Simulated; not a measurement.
# ZnSe (Stilleite): how G0W0 depends on its starting point, part 2 of 2

How much of the starting functional survives in the G0W0 gap of ZnSe (Stilleite)?

G0W0 on several functionals, plane waves, PAW. Known limits of the many-body steps: not at the basis limit; no spin-orbit coupling.

So far. Step 2 (G0W0 on LDA): The gap on the mesh goes from 1.03 eV to 2.22 eV, a correction of +1.19 eV. Between the two edge states, bare exchange in place of the xc potential would open the gap by 6.81 eV, and correlation takes back 5.62 eV. Step 3 (G0W0 on PBE): Against the run with 8×8×8 mesh, 408 empty bands, screening to 250 eV, hard PAW files on LDA, the gap moves by +0.12 eV, while the start moved by +0.26 eV.

In doubt: masses and optical values from hybrid runs of this build are listed as unsure (steps 4, 5), which bears on the screening that GW takes from such a start.

**4. G0W0 on HSE06**

This step: G0W0 on HSE06, plane waves, PAW.

input.yaml

```yaml
crystal:
  lattice:
    - [0.0, 2.8338, 2.8338]
    - [2.8338, 0.0, 2.8338]
    - [2.8338, 2.8338, 0.0]
  atoms:
    - { symbol: Zn, position: [0.0, 0.0, 0.0] }
    - { symbol: Se, position: [0.25, 0.25, 0.25] }
kpoints:
  mp_grid: { grid: [8, 8, 8] }
hamiltonian:
  xc: hse06
  pseudopotentials: { kind: paw, source: dft }
scf:
  occupations: { method: fixed }
gw:
  n_empty_bands: 408
  ecut_chi: 250
  qp_bands: [v2, c2]
  qp_kpoints: band_edges
  screening: { model: contour_deformation }
```

On the command line:

```
$ dft run input.yaml --threads 3 --pin off --max-ram 92160MiB --backend cuda --events-out ev --progress --plain --runs-dir out --devices 1 --max-vram 13GiB
```

Numbers of over 12 decimals in the logs are rounded to 6 here.

The log of the run:

```text
GPUs: using 1 of 1 available (devices: 1).
[...]
davidson cushion auto → on  (no smearing: the cushion is to keep the highest requested band from converging to the state above it; pin scf.eigensolver.cushion to override)
[...]
GPU FFT provider: cuFFT
GPU libraries: cuBLAS 13.8.2, cuFFT 12.4.0, cuSOLVER 12.3.4
Crystal: 2 atoms, lattice volume = 45.513 Å³
Basis set: ecut = 660 eV, 1807 PW (Γ)
[...]
1    19     10.8555    -9.6800    -3.8066   -13.4291  0.8219    10.7981    10.7980  root
     1    20     14.3776    -7.0795    -4.2095   -11.2778  0.8102    14.3664    14.3664  root
[...]
28    17      4.5009   -18.8595     2.3874   -15.9039  0.7761     3.9275     3.9327  root
    28    18      4.7254   -16.6698     1.9637   -14.1048  0.7814     4.1185     4.1240  root
    28    19     13.9291    -7.4684    -3.8693   -11.2425  0.8125    13.8341    13.8339  root
    28    20     14.3987    -9.6199    -4.6851   -14.3581  0.7928    14.4519    14.4518  root
[key lines of the parts left out:]
Free energy (F): -12955.345295 eV
Fermi energy:    7.503250 eV
```

The job ended after 3.7 min (1 × NVIDIA H100 80GB HBM3 (shared by 6 runs) with 3 threads of AMD EPYC 7R13 (Zen 3), shared host; peak memory 6.1 GiB; 6.4 min of CPU time).

Numbers from this step:

- bands summed: 426
- RPA ε∞ on this mesh (eigenvalues): 5.234, 5.234, 5.234
- plane waves in the screening matrix: 411
- G0W0 gap on the mesh: 2.910 eV
- k of the valence top: 0, 0, 0
- k of the conduction bottom: 0, 0, 0
- starting gap on the mesh: 2.414 eV
- least direct G0W0 gap on the computed points: 2.910 eV

Against the run with 8×8×8 mesh, 408 empty bands, screening to 250 eV, hard PAW files on PBE, the gap moves by +0.56 eV, while the start moved by +1.12 eV.

**5. G0W0 on PBE0**

This step: G0W0 on PBE0, plane waves, PAW.

input.yaml, as its differences from that of step 4:

```diff
@@ -11,3 +11,3 @@
 hamiltonian:
-  xc: hse06
+  xc: pbe0
   pseudopotentials: { kind: paw, source: dft }
```

The log of the run:

```text
GPUs: using 1 of 1 available (devices: 1).
[...]
GPU FFT provider: cuFFT
GPU libraries: cuBLAS 13.8.2, cuFFT 12.4.0, cuSOLVER 12.3.4
Crystal: 2 atoms, lattice volume = 45.513 Å³
Basis set: ecut = 660 eV, 1807 PW (Γ)
Bands: 22, of which v1, the nominal top of the filled ones, is band 18 counted from 1 (17 counted from 0)
Symmetry: 24 space group operations
[...]
k-points: 29 of 512 (time reversal used)
[...]
1    19     11.1485    -9.6339    -3.7474   -13.1094  0.8330    10.8770    10.8766  root
     1    20     14.7294    -7.0682    -4.0986   -10.9147  0.8228    14.4779    14.4773  root
[...]
28    17      4.0936   -18.8657     2.2463   -16.3108  0.7919     3.7840     3.7851  root
    28    18      4.3207   -16.6772     1.8310   -14.5115  0.7968     3.9848     3.9861  root
    28    19     14.2791    -7.4489    -3.7601   -10.8676  0.8250    13.9388    13.9377  root
    28    20     14.7765    -9.6153    -4.5601   -13.9734  0.8071    14.5749    14.5745  root
[key lines of the parts left out:]
Free energy (F): -12955.348610 eV
Fermi energy:    7.160487 eV
```

Run time: 3.5 min. Hardware: 1 × NVIDIA H100 80GB HBM3 (shared by 6 runs) with 3 threads; peak memory 6 GiB; 6.4 min of CPU time.

This step gave:

```yaml
bands_summed: 426
rpa_eps_infinity_on_this_mesh_eigenvalues: 4.777, 4.777, 4.777
plane_waves_in_the_screening_matrix: 411
g0w0_gap_on_the_mesh: 3.088 eV
k_of_the_valence_top: 0, 0, 0
k_of_the_conduction_bottom: 0, 0, 0
starting_gap_on_the_mesh: 3.023 eV
least_direct_g0w0_gap_on_the_computed_points: 3.088 eV
```

Against the run with 8×8×8 mesh, 408 empty bands, screening to 250 eV, hard PAW files on HSE06, the gap moves by +0.18 eV, while the start moved by +0.61 eV.

**6. Side by side**

All on the 8×8×8 mesh with 408 empty bands and screening to 250 eV. Times are wall times on 1 × NVIDIA H100 80GB HBM3 (shared by 6 runs) with 3 threads of AMD EPYC 7R13 (Zen 3), shared host, good to a factor of about two.

| start | starting gap (eV) | shift (eV) | G0W0 gap (eV) | RPA ε∞ (harmonic mean) | Z (valence, conduction) | time |
| --- | --- | --- | --- | --- | --- | --- |
| LDA | 1.03 | +1.19 | 2.22 | 8.52 | 0.76, 0.79 | 3.1 min |
| PBE | 1.29 | +1.05 | 2.34 | 7.38 | 0.77, 0.80 | 2.2 min |
| HSE06 | 2.41 | +0.50 | 2.91 | 5.23 | 0.80, 0.83 | 3.7 min |
| PBE0 | 3.02 | +0.07 | 3.09 | 4.78 | 0.81, 0.84 | 3.5 min |

The parts of the quasiparticle energy at the two band edges (eV; QP = start + Σx + Σc − Vxc):

| run | edge | start | Σx | Σc | Vxc | Z | QP |
| --- | --- | --- | --- | --- | --- | --- | --- |
| LDA | valence top | 7.82 | -21.61 | 1.79 | -19.10 | 0.76 | 7.11 |
| LDA | conduction bottom | 8.86 | -10.08 | -3.83 | -14.39 | 0.79 | 9.33 |
| PBE | valence top | 8.15 | -21.75 | 1.90 | -18.89 | 0.77 | 7.18 |
| PBE | conduction bottom | 9.44 | -9.90 | -3.80 | -13.80 | 0.80 | 9.53 |
| HSE06 | valence top | 7.50 | -20.80 | 1.55 | -18.68 | 0.80 | 6.94 |
| HSE06 | conduction bottom | 9.92 | -9.23 | -3.80 | -12.97 | 0.83 | 9.85 |
| PBE0 | valence top | 7.16 | -20.80 | 1.47 | -19.01 | 0.81 | 6.84 |
| PBE0 | conduction bottom | 10.18 | -9.22 | -3.74 | -12.71 | 0.84 | 9.92 |

For a hybrid start, Vxc holds its share of exact exchange.

**7. Outcome**

| Item | Value |
| --- | --- |
| G0W0@LDA | 2.22 eV (start 1.03 eV) |
| G0W0@PBE | 2.34 eV (start 1.29 eV) |
| G0W0@HSE06 | 2.91 eV (start 2.41 eV) |
| G0W0@PBE0 | 3.09 eV (start 3.02 eV) |
| known limits | not at the basis limit; no spin-orbit coupling |

In words: The starting gaps span 1.99 eV and the G0W0 gaps 0.86 eV. Between LDA and PBE0, 0.86 eV of the 1.99 eV survives, 43 %. PBE0 screens less than LDA (ε∞ 4.78 against 8.52). Of the 0.86 eV by which its G0W0 gap is higher, the correlation part gives +0.42 eV, and exchange with the one-particle terms, which follow the orbitals, +0.45 eV. The smallest correction, +0.07 eV, is on PBE0, the start nearest to reproducing itself. Bands and cutoff are finite, so the gap is not at the basis limit. The miss can reach some tenths of an eV and take either sign; the mesh is an error of its own. The many-body steps are scalar-relativistic: spin-orbit coupling is not in them.

[Paths, hosts, dates, memory and timing lines, banners, echoed tables and standing remarks are left out of the program output.]

[Logs are printed without paths, hosts, clocks, repeated set-up lines and the standing remarks that a program may print on its own settings, such as how far it seeks lower states.]

[Runs of the session that timed out or met a known fault of the program may be left out.]

[Cells called generated may have been cut or substituted from an entry of the Crystallography Open Database or the Materials Project.]

[Hosts, paths, dates, database ids (printed as entryN), source tags and the programs' standing remarks are cut or masked in the printed files.]
